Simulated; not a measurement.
# SbAs (R3m): phonons up a ladder of methods

Wanted: the same phonon run on SbAs (R3m) at several levels of theory.

Program: an electronic-structure code. Level of theory: DFT PBEsol, scalar-relativistic, plane waves, PAW; PAW set soft_1, in the first sound run; inputs show where later runs differ. Results are calculated unless marked as measured.

### Step 1. The starting structure

It takes space group R3m (No. 160, trigonal). Conventional cell: a = 4.065 Å, b = 4.065 Å, c = 11.150 Å, α = 90.00°, β = 90.00°, γ = 120.00°. Sb has 6 As at 2.73 to 3.30 Å nearest. Nearest to As lie 6 Sb at 2.73 to 3.30 Å. Farther neighbours are not listed.

Coordinates:

```cif
data_structure
_symmetry_space_group_name_H-M 'P 1'
_symmetry_Int_Tables_number 1
_cell_length_a 4.3957
_cell_length_b 4.3957
_cell_length_c 4.3957
_cell_angle_alpha 55.088
_cell_angle_beta 55.088
_cell_angle_gamma 55.088
_cell_volume 53.20
loop_
_atom_site_label
_atom_site_type_symbol
_atom_site_fract_x
_atom_site_fract_y
_atom_site_fract_z
_atom_site_occupancy
Sb1 Sb 0.22910 0.22910 0.22910 1
As2 As 0.77090 0.77090 0.77090 1
```

### Step 2. Relaxation

Harmonic phonons are second derivatives at a point where the forces vanish, and they are wanted at zero stress, so atoms and cell are relaxed first.

Input file input.yaml:

```yaml
crystal:
  lattice:
    - [2.0327141219, 1.1735880455, 3.7165943]
    - [-2.0327141219, 1.1735880455, 3.7165943]
    - [0.0, -2.3471760909, 3.7165943]
  atoms:
    - { symbol: Sb, position: [0.22909841, 0.22909841, 0.22909841] }
    - { symbol: As, position: [0.77089959, 0.77089959, 0.77089959] }
kpoints:
  mp_grid: { grid: [12, 12, 12] }
hamiltonian:
  xc: pbesol
  pseudopotentials: { kind: paw, paw: { folder: soft_1 }, xc_functional: pbe }
scf:
  occupations: { method: gaussian, width: 0.1 }
output:
  forces: true
  stress: true
  eigenvalues: true
relax:
  adjacent_minimum: "off"
  f_tol: 0.005
  max_steps: 80
  cell: { stress_tol: 0.05 }
```

Command:

```bash
$ dft run input.yaml --threads 4 --pin off --max-ram 16384MiB --backend cpu --events-out ev --progress --plain --runs-dir out
```

Numbers of over 12 decimals in the logs are rounded to 6 here.

Output:

```text
Engine: dft, aarch64-unknown-linux-gnu
Pseudopotentials: kind: paw
Pseudopotential: Sb, paw, valence charge 15, recommended cutoff 420 eV (normal), soft_1/Sb.paw
Pseudopotential: As, paw, valence charge 15, recommended cutoff 420 eV (normal), soft_1/As.paw
Functional definition: PBEsol
  exchange = pbesol_x
  correlation = pbesol_c
Crystal: 2 atoms, lattice volume = 53.197 Å³
Basis set: ecut = 420 eV, 1027 PW (Γ), exchange–correlation on 60×60×60 points (8 copies of the dense FFT grid, shifted against one another)
Bands: 19, of which v1, the nominal top of the filled ones, is band 15 counted from 1 (14 counted from 0)
Symmetry: 6 space group operations
Space group: R3m (ITA 160), of the structure as read, at distance tolerance 3.8e-5 Å
k-points: 189 of 1728 (time reversal used)
Non-local potential: Sb, projectors of the file, l = 0: 2, l = 1: 2, l = 2: 2, l = 3: 1
Non-local potential: As, projectors of the file, l = 0: 2, l = 1: 2, l = 2: 3, l = 3: 1
PAW form: soft (Blöchl's): semilocal exchange-correlation on the pseudo side does not see the compensation charge
PAW frozen core: Sb, regenerated for the run's functional, and the local potential with it (the file was generated under x = pbe(κ = 0.804, μ = 0.219515), c = pbe(β = 0.066725))
PAW frozen core: As, regenerated for the run's functional, and the local potential with it (the file was generated under x = pbe(κ = 0.804, μ = 0.219515), c = pbe(β = 0.066725))
PAW one-centre angular grid: Sb, 590 points (default); XC on 64 Gauss nodes
PAW one-centre angular grid: As, 590 points (default); XC on 64 Gauss nodes
Initial density: superposition of atomic densities (chi_scale 0.1, normalization cell, long waves kept (reshape's long-wave potential 0.00 eV rms))
Initial wavefunctions: pseudopotential atomic-orbital guess
Functional: x = pbesol(κ = 0.804, μ = 0.123457), c = pbesol(β = 0.046)
SCF iter   1: F=—  HF=-11221.210654 eV  |F-HF|=—  |Δ(HF+E_count)|=         —  Δρ=1.94e-2  dr2=1.57e-1  ethr=3.10e-3  ⟨swp⟩=6.0  Hψ=18390  notcnv=0
preconditioner: auto → Kerker (q_TF=auto, 2.480 Å⁻¹)  [metal: Δε(μ)=0.034 eV  Ē_g=9.239 eV  σ=0.100 eV  W_gap=0.19  n_scr=14 (ndim 8)  ℏωp=16.1 eV  f_vac=0.000  D(μ)=0.21/eV (n_scr^D=0)]
SCF iter   2: F=—  HF=-11221.193394 eV  |F-HF|=—  |Δ(HF+E_count)|=   1.73e-2  Δρ=1.23e-2  dr2=6.55e-2  ethr=5.24e-4  ⟨swp⟩=2.0  Hψ=5765  notcnv=0
SCF iter   3: F=—  HF=-11221.182850 eV  |F-HF|=—  |Δ(HF+E_count)|=   1.05e-2  Δρ=1.46e-3  dr2=1.41e-3  ethr=2.18e-4  ⟨swp⟩=2.6  Hψ=5383  notcnv=0
SCF iter   4: F=—  HF=-11221.183163 eV  |F-HF|=—  |Δ(HF+E_count)|=   3.13e-4  Δρ=5.21e-4  dr2=2.15e-4  ethr=4.72e-6  ⟨swp⟩=2.0  Hψ=6428  notcnv=0
SCF iter   5: F=—  HF=-11221.183100 eV  |F-HF|=—  |Δ(HF+E_count)|=   6.25e-5  Δρ=2.93e-4  dr2=7.59e-5  ethr=7.17e-7  ⟨swp⟩=2.0  Hψ=6428  notcnv=0
SCF iter   6: F=—  HF=-11221.183112 eV  |F-HF|=—  |Δ(HF+E_count)|=   1.17e-5  Δρ=1.09e-4  dr2=9.36e-6  ethr=2.53e-7  ⟨swp⟩=2.0  Hψ=4182  notcnv=0
SCF iter   7: F=—  HF=-11221.183112 eV  |F-HF|=—  |Δ(HF+E_count)|=   2.45e-7  Δρ=2.33e-5  dr2=2.44e-7  ethr=3.12e-8  ⟨swp⟩=2.0  Hψ=6428  notcnv=0
SCF iter   8: F=-11221.183112 eV  HF=-11221.183112 eV  |F-HF|=2.92e-9  |Δ(HF+E_count)|=   6.37e-8  Δρ=4.82e-6  dr2=1.46e-8  ethr=3.33e-10  ⟨swp⟩=6.3  Hψ=17846  notcnv=0
SCF 1 converged in 8 iterations: F = -11221.183112 eV  dr2 = 1.46e-8
  greatest PAW one-centre occupation: 0.999 electrons in one spin orbital (limit 2), on the As atom at site 1 (counted from 0), in its partial waves of l = 2
relax step   1: F+E_penalty+E_count = -11221.18311217 eV  Δ(F+E_penalty+E_count) = +0.000e0 eV  max|allowed force component| = 1.115e-1 eV/Å  Δτ_max = 0.0000 Å  P = -1.665 GPa  Ω = 53.197 Å³  (8 SCF iters, dr2 threshold 1.00e-7 eV, accepted)
Crystal: 2 atoms, lattice volume = 48.701 Å³
Basis set: ecut = 420 eV, 941 PW (Γ), exchange–correlation on 60×60×60 points (8 copies of the dense FFT grid, shifted against one another)
Initial density: handed on by an earlier stage of this run
Initial wavefunctions: those handed on with the density
iter 1 solved again at ethr=2.01e-5 eV; its pass at ethr=3.10e-3 eV (dr2=6.03e-3 eV) is discarded
SCF iter   1: F=—  HF=-11221.198555 eV  |F-HF|=—  |Δ(HF+E_count)|=         —  Δρ=4.13e-3  dr2=5.82e-3  ethr=2.01e-5  ⟨swp⟩=2.0  Hψ=25215  notcnv=0
preconditioner: auto → Kerker (q_TF=auto, 2.517 Å⁻¹)  [metal: Δε(μ)=0.007 eV  Ē_g=9.556 eV  σ=0.100 eV  W_gap=0.04  n_scr=14 (ndim 8)  ℏωp=16.8 eV  f_vac=0.000  D(μ)=0.33/eV (n_scr^D=0)]
SCF iter   2: F=—  HF=-11221.197609 eV  |F-HF|=—  |Δ(HF+E_count)|=   9.46e-4  Δρ=2.38e-3  dr2=1.99e-3  ethr=1.94e-5  ⟨swp⟩=1.0  Hψ=3591  notcnv=0
SCF iter   3: F=—  HF=-11221.197422 eV  |F-HF|=—  |Δ(HF+E_count)|=   1.87e-4  Δρ=5.04e-4  dr2=9.46e-5  ethr=6.62e-6  ⟨swp⟩=2.2  Hψ=6789  notcnv=0
SCF iter   4: F=—  HF=-11221.197432 eV  |F-HF|=—  |Δ(HF+E_count)|=   1.03e-5  Δρ=1.81e-4  dr2=1.94e-5  ethr=3.15e-7  ⟨swp⟩=2.0  Hψ=6396  notcnv=0
SCF iter   5: F=—  HF=-11221.197424 eV  |F-HF|=—  |Δ(HF+E_count)|=   7.80e-6  Δρ=1.00e-4  dr2=4.47e-6  ethr=6.47e-8  ⟨swp⟩=2.0  Hψ=6428  notcnv=0
SCF iter   6: F=—  HF=-11221.197425 eV  |F-HF|=—  |Δ(HF+E_count)|=   9.70e-7  Δρ=3.08e-5  dr2=7.82e-7  ethr=1.49e-8  ⟨swp⟩=3.0  Hψ=6447  notcnv=0
SCF iter   7: F=-11221.197425 eV  HF=-11221.197425 eV  |F-HF|=2.23e-8  |Δ(HF+E_count)|=   7.42e-8  Δρ=1.14e-5  dr2=9.20e-8  ethr=6.67e-10  ⟨swp⟩=6.0  Hψ=17558  notcnv=0
SCF 2 converged in 7 iterations: F = -11221.197425 eV  dr2 = 9.20e-8
relax step   2: F+E_penalty+E_count = -11221.19742529 eV  Δ(F+E_penalty+E_count) = -1.431e-2 eV  max|allowed force component| = 6.323e-2 eV/Å  Δτ_max = 0.0677 Å  P = +1.655 GPa  Ω = 48.701 Å³  energy of the carried Pulay correction = +6.252e-4 eV  (7 SCF iters, dr2 threshold 2.00e-7 eV, accepted)
Crystal: 2 atoms, lattice volume = 50.231 Å³
Basis set: ecut = 420 eV, 983 PW (Γ), exchange–correlation on 60×60×60 points (8 copies of the dense FFT grid, shifted against one another)
iter 1 solved again at ethr=2.24e-6 eV; its pass at ethr=3.10e-3 eV (dr2=6.71e-4 eV) is discarded
SCF iter   1: F=—  HF=-11221.211695 eV  |F-HF|=—  |Δ(HF+E_count)|=         —  Δρ=1.32e-3  dr2=7.27e-4  ethr=2.24e-6  ⟨swp⟩=2.0  Hψ=25090  notcnv=0
preconditioner: auto → Kerker (q_TF=auto, 2.504 Å⁻¹)  [metal: Δε(μ)=0.069 eV  Ē_g=9.424 eV  σ=0.100 eV  W_gap=0.37  n_scr=14 (ndim 8)  ℏωp=16.6 eV  f_vac=0.002  D(μ)=0.21/eV (n_scr^D=0)]
SCF iter   2: F=—  HF=-11221.211615 eV  |F-HF|=—  |Δ(HF+E_count)|=   8.07e-5  Δρ=7.92e-4  dr2=2.66e-4  ethr=2.24e-6  ⟨swp⟩=1.0  Hψ=3591  notcnv=0
SCF iter   3: F=—  HF=-11221.211608 eV  |F-HF|=—  |Δ(HF+E_count)|=   6.47e-6  Δρ=1.66e-4  dr2=1.34e-5  ethr=8.88e-7  ⟨swp⟩=2.0  Hψ=6421  notcnv=0
SCF iter   4: F=—  HF=-11221.211607 eV  |F-HF|=—  |Δ(HF+E_count)|=   1.08e-6  Δρ=9.52e-5  dr2=5.11e-6  ethr=4.48e-8  ⟨swp⟩=2.0  Hψ=6347  notcnv=0
SCF iter   5: F=—  HF=-11221.211608 eV  |F-HF|=—  |Δ(HF+E_count)|=   7.24e-7  Δρ=3.44e-5  dr2=8.76e-7  ethr=1.70e-8  ⟨swp⟩=2.4  Hψ=6479  notcnv=0
SCF iter   6: F=-11221.211608 eV  HF=-11221.211608 eV  |F-HF|=5.29e-9  |Δ(HF+E_count)|=   1.52e-7  Δρ=1.12e-5  dr2=9.60e-8  ethr=6.67e-10  ⟨swp⟩=6.1  Hψ=17453  notcnv=0
SCF 3 converged in 6 iterations: F = -11221.211608 eV  dr2 = 9.60e-8
relax step   3: F+E_penalty+E_count = -11221.21160793 eV  Δ(F+E_penalty+E_count) = -1.418e-2 eV  max|allowed force component| = 6.235e-4 eV/Å  Δτ_max = 0.0221 Å  P = +0.045 GPa  Ω = 50.231 Å³  energy of the carried Pulay correction = +4.063e-4 eV  (6 SCF iters, dr2 threshold 2.00e-7 eV, accepted)
[...]
relax step   4: F+E_penalty+E_count = -11221.21329260 eV  Δ(F+E_penalty+E_count) = -1.685e-3 eV  max|allowed force component| = 3.318e-2 eV/Å  Δτ_max = 0.0015 Å  P = +0.038 GPa  Ω = 50.088 Å³  energy of the carried Pulay correction = +4.265e-4 eV  (6 SCF iters, dr2 threshold 2.00e-7 eV, accepted)
[...]
relax step   5: F+E_penalty+E_count = -11221.21341480 eV  Δ(F+E_penalty+E_count) = -1.222e-4 eV  max|allowed force component| = 5.121e-3 eV/Å  Δτ_max = 0.0035 Å  P = +0.018 GPa  Ω = 50.027 Å³  energy of the carried Pulay correction = +4.351e-4 eV  (6 SCF iters, dr2 threshold 6.88e-8 eV, accepted)
[...]
relax step   6: F+E_penalty+E_count = -11221.21341782 eV  Δ(F+E_penalty+E_count) = -3.028e-6 eV  max|allowed force component| = 1.000e-4 eV/Å  Δτ_max = 0.0006 Å  P = +0.001 GPa  Ω = 50.026 Å³  energy of the carried Pulay correction = +4.353e-4 eV  (6 SCF iters, dr2 threshold 1.64e-9 eV, accepted)
Initial wavefunctions: pseudopotential atomic-orbital guess (no wavefunctions were taken with the density)
iter 1 solved again at ethr=2.24e-7 eV; its pass at ethr=3.10e-3 eV (dr2=6.72e-5 eV) is discarded
SCF iter   1: F=—  HF=-11221.213048 eV  |F-HF|=—  |Δ(HF+E_count)|=         —  Δρ=6.24e-5  dr2=5.87e-7  ethr=2.24e-7  ⟨swp⟩=3.5  Hψ=28025  notcnv=0
SCF iter   2: F=—  HF=-11221.213047 eV  |F-HF|=—  |Δ(HF+E_count)|=   2.19e-7  Δρ=2.66e-5  dr2=8.34e-8  ethr=1.96e-9  ⟨swp⟩=2.0  Hψ=6365  notcnv=0
SCF iter   3: F=—  HF=-11221.213048 eV  |F-HF|=—  |Δ(HF+E_count)|=   8.63e-8  Δρ=8.11e-6  dr2=1.07e-8  ethr=2.78e-10  ⟨swp⟩=2.0  Hψ=4733  notcnv=0
SCF iter   4: F=—  HF=-11221.213048 eV  |F-HF|=—  |Δ(HF+E_count)|=   7.34e-9  Δρ=1.20e-6  dr2=1.99e-10  ethr=3.55e-11  ⟨swp⟩=2.0  Hψ=5207  notcnv=0
iter 5 did not close the SCF: its close was put off for the readings that it lacked (scf_convergence_deferred on its scf_iter line)
SCF iter   5: F=-11221.213048 eV  HF=-11221.213048 eV  |F-HF|=7.28e-12  |Δ(HF+E_count)|=  2.76e-10  Δρ=2.55e-7  dr2=1.26e-11  ethr=1.00e-12  ⟨swp⟩=2.2  Hψ=5708  notcnv=0
SCF iter   6: F=-11221.213048 eV  HF=-11221.213048 eV  |F-HF|=0.00e0  |Δ(HF+E_count)|=  7.28e-12  Δρ=3.73e-8  dr2=5.02e-13  ethr=1.00e-12  ⟨swp⟩=5.0  Hψ=15602  notcnv=0
SCF 7 converged in 6 iterations: F = -11221.213048 eV  dr2 = 5.02e-13
relax step   7: F+E_penalty+E_count = -11221.21304758 eV  Δ(F+E_penalty+E_count) = +3.702e-4 eV  max|allowed force component| = 2.903e-4 eV/Å  Δτ_max = 0.0000 Å  P = -0.003 GPa  Ω = 50.026 Å³  stress off target by 5.59e-3 GPa  SCF on the basis re-selected at this cell (its energy is not comparable with the rows above)  (6 SCF iters)
basis re-selected at this cell: Δ(F+E_penalty+E_count) = +3.702e-4 eV, ΔP = -0.004 GPa vs the last step (what re-selecting the basis moved, of the pressure what is left beyond the Pulay correction that the steps carried, after the strain that the cell walked since its last selection, with what the two solves' SCF thresholds leave and, on support functions, any second-order correction that the steps lacked; it is no m [...]
SCF converged after 6 iterations
Free energy (F): -11221.213048 eV
Harris-Foulkes:  -11221.213048 eV  (|F-HF|=0.00e0)
Internal energy: -11221.212432 eV  (E = F + TS)
E sigma→0 (E₀):  -11221.212740 eV
Entropy (-TS):   -0.000615 eV (-0.308 meV/atom)
Fermi energy:    10.528792 eV
--- Per-component energies (eV) ---
  E_band       = -395.750094
  E_kinetic    = 259.879138
  E_local      = -3477.095568  (includes V_loc(G=0)·N_el)
  E_nonlocal   = -0.747137
  E_hartree    = 1728.118781
  E_xc         = -168.440741
  E_vxc        = -164.782474  (∫ρ·V_xc dr)
  E_paw        = -6438.085227  (= ΣΔE_a)
  E_vpaw       = -469.241735  (= ΣTr[D̂ρ^β])
  E_aug_tail   = 0.000125  (compensation charges beyond the density's cutoff)
  E_ewald      = -3126.140088
  E_core_change = 1.298285  (= ΣΔE_core)
  E_smearing   = -0.000615  (= −TS)
  E_closure    = 0.000000  (closes the sum)
  Σ components = -11221.213048   (vs F -11221.213048, Δ=0.00e0)
--- Forces (eV/Å), atoms counted from 1 ---
  atom   1  Sb     0.00000000     0.00000000     0.00029031
  atom   2  As     0.00000000    -0.00000000    -0.00029028
  max |Σ_I F_I| component: 3.14e-8 eV/Å
--- Stress (GPa, compression-positive) ---
       -0.002271      -0.000000      -0.000000
       -0.000000      -0.002271      -0.000000
       -0.000000      -0.000000      -0.005586
  P = ⅓ Tr σ = -0.0034 GPa (-0.034 kbar)
--- Band table (eV; the first three rows and the last of 189) ---
  k-point 0: bands = [... 11 lower, 5.3912, 8.4168, 8.6193, 8.6193, 12.9966, 13.7069, 13.7069, 16.2420]
  k-point 1: bands = [... 11 lower, 5.0162, 8.4407, 8.5990, 8.7693, 12.9429, 13.4609, 13.4894, 15.8535]
  k-point 2: bands = [... 11 lower, 4.1323, 8.4379, 8.5513, 9.1025, 12.6221, 12.8845, 12.9288, 15.6218]
  k-point 188: bands = [... 11 lower, 0.8995, 9.0706, 9.0706, 9.9135, 10.8140, 10.8140, 11.8209, 18.2974]
--- Relaxed structure (6 steps of the walk, 6 accepted, 1 SCFs on fresh bases) ---
  F+E_penalty+E_count = -11221.21304758 eV   max|allowed force component| = 2.903e-4 eV/Å   (the final SCF, on the basis selected at the relaxed cell)
  cell:  # Å, volume = 50.0256 Å³
    - [2.029032, 1.171462, 3.507716]
    - [-2.029032, 1.171462, 3.507716]
    - [0, -2.342924, 3.507716]
  atoms:
    - { symbol: Sb, position: [0.233689, 0.233689, 0.233689] }
    - { symbol: As, position: [0.766309, 0.766309, 0.766309] }
```

Wall time 42 s (4 threads of Arm Neoverse V1, shared host); peak memory 0.55 GiB; 2.7 min of CPU time.

The steps of the relaxation:

| step | energy less that of the first step (eV) | largest force component (eV/Å) | pressure (GPa) | volume (Å³) |
| --- | --- | --- | --- | --- |
| 1 | 0.0000 | 0.1115 | -1.67 | 53.20 |
| 2 | -0.0143 | 0.0632 | 1.66 | 48.70 |
| 3 | -0.0285 | 0.0006 | 0.04 | 50.23 |
| 4 | -0.0302 | 0.0332 | 0.04 | 50.09 |
| 5 | -0.0303 | 0.0051 | 0.02 | 50.03 |
| 6 | -0.0303 | 0.0001 | 0.00 | 50.03 |
| 7* | -0.0299 | 0.0003 | 0.00 | 50.03 |

Relaxation steps marked * repeat the geometry before them on a plane-wave basis chosen anew for their cell, so energy and pressure can jump there.

Forces are held to the 6 operations that the run works with; a distortion that breaks them can't arise in this run.

| conventional cell, symmetrised | before | after | change |
| --- | --- | --- | --- |
| a (Å) | 4.065 | 4.058 | -0.2 % |
| b (Å) | 4.065 | 4.058 | -0.2 % |
| c (Å) | 11.150 | 10.523 | -5.6 % |
| volume (Å³/atom) | 26.60 | 25.01 | -6.0 % |

The atoms that moved most (Å, as changes of fractional coordinates times the final cell):

| atom | dx | dy | dz | length |
| --- | --- | --- | --- | --- |
| Sb1 | 0.000 | 0.000 | 0.048 | 0.048 |
| As2 | 0.000 | 0.000 | -0.048 | 0.048 |

Final coordinates:

```
Sb As
1.0
     2.02903    1.17146    3.50772
    -2.02903    1.17146    3.50772
     0.00000   -2.34292    3.50772
Sb As
1 1
Direct
  0.23369 0.23369 0.23369
  0.76631 0.76631 0.76631
```

Numbers from this step:

```
pressure          : -0.003376 GPa
volume per atom   : 25.01 Å³
gap on the k-mesh : 0 eV
```

In this step the volume went from 26.60 to 25.01 Å³/atom.

### Step 3. Tight relaxation

Phonons need a cell at rest on their own settings, so the relaxation is repeated with tight tolerances on forces and stress, using the mesh and the filling of the phonon run that follows.

input.yaml, the sections that differ from step 2:

```yaml
crystal:
  lattice:
    - [2.0290315034, 1.1714618847, 3.5077160694]
    - [-2.0290315034, 1.1714618847, 3.5077160694]
    - [0.0, -2.3429237694, 3.5077160694]
  atoms:
    - { symbol: Sb, position: [0.2336891549, 0.2336891549, 0.2336891549] }
    - { symbol: As, position: [0.7663088451, 0.7663088451, 0.7663088451] }
scf:
  occupations: { method: methfessel_paxton, width: 0.2 }
relax:
  adjacent_minimum: "off"
  f_tol: 0.001
  max_steps: 60
  cell: { stress_tol: 0.01 }
# kpoints, hamiltonian, output: as in step 2
```

Output:

```text
[...]
Crystal: 2 atoms, lattice volume = 50.026 Å³
Basis set: ecut = 420 eV, 965 PW (Γ), exchange–correlation on 60×60×60 points (8 copies of the dense FFT grid, shifted against one another)
Bands: 19, of which v1, the nominal top of the filled ones, is band 15 counted from 1 (14 counted from 0)
Symmetry: 6 space group operations
[...]
k-points: 189 of 1728 (time reversal used)
[...]
k-point 188: bands = [... 11 lower, 0.9002, 9.0687, 9.0687, 9.9106, 10.8129, 10.8129, 11.8199, 18.2959]
--- Relaxed structure (3 steps of the walk, 2 accepted, 1 SCFs on fresh bases) ---
[...]
cell:  # Å, volume = 50.0293 Å³
    - [2.029153, 1.171532, 3.507551]
    - [-2.029153, 1.171532, 3.507551]
    - [0, -2.343064, 3.507551]
  atoms:
    - { symbol: Sb, position: [0.233674, 0.233674, 0.233674] }
    - { symbol: As, position: [0.766324, 0.766324, 0.766324] }
[key lines of the parts left out:]
SCF converged after 9 iterations
Free energy (F): -11221.212309 eV
Fermi energy:    10.516949 eV
P = ⅓ Tr σ = 0.0001 GPa (0.001 kbar)
```

Run time: 22 s. Hardware: 4 threads; peak memory 0.53 GiB; 84 s of CPU time.

Little changed from the start: no atom moved by 0.005 Å and no cell edge by 0.1 %.

This step gave:

- pressure: 9.22e-5 GPa

The largest force component left is 0.044 meV/Å and the pressure is 0.000 GPa, within the tolerances set. The cell now holds 25.01 Å³/atom.

(Part 1 of 3 ends here.)

[Logs are printed without paths, hosts, clocks, repeated set-up lines and the standing remarks that a program may print on its own settings, such as how far it seeks lower states.]

[Hosts, paths, dates, database ids (printed as entryN), source tags and the programs' standing remarks are cut or masked in the printed files.]
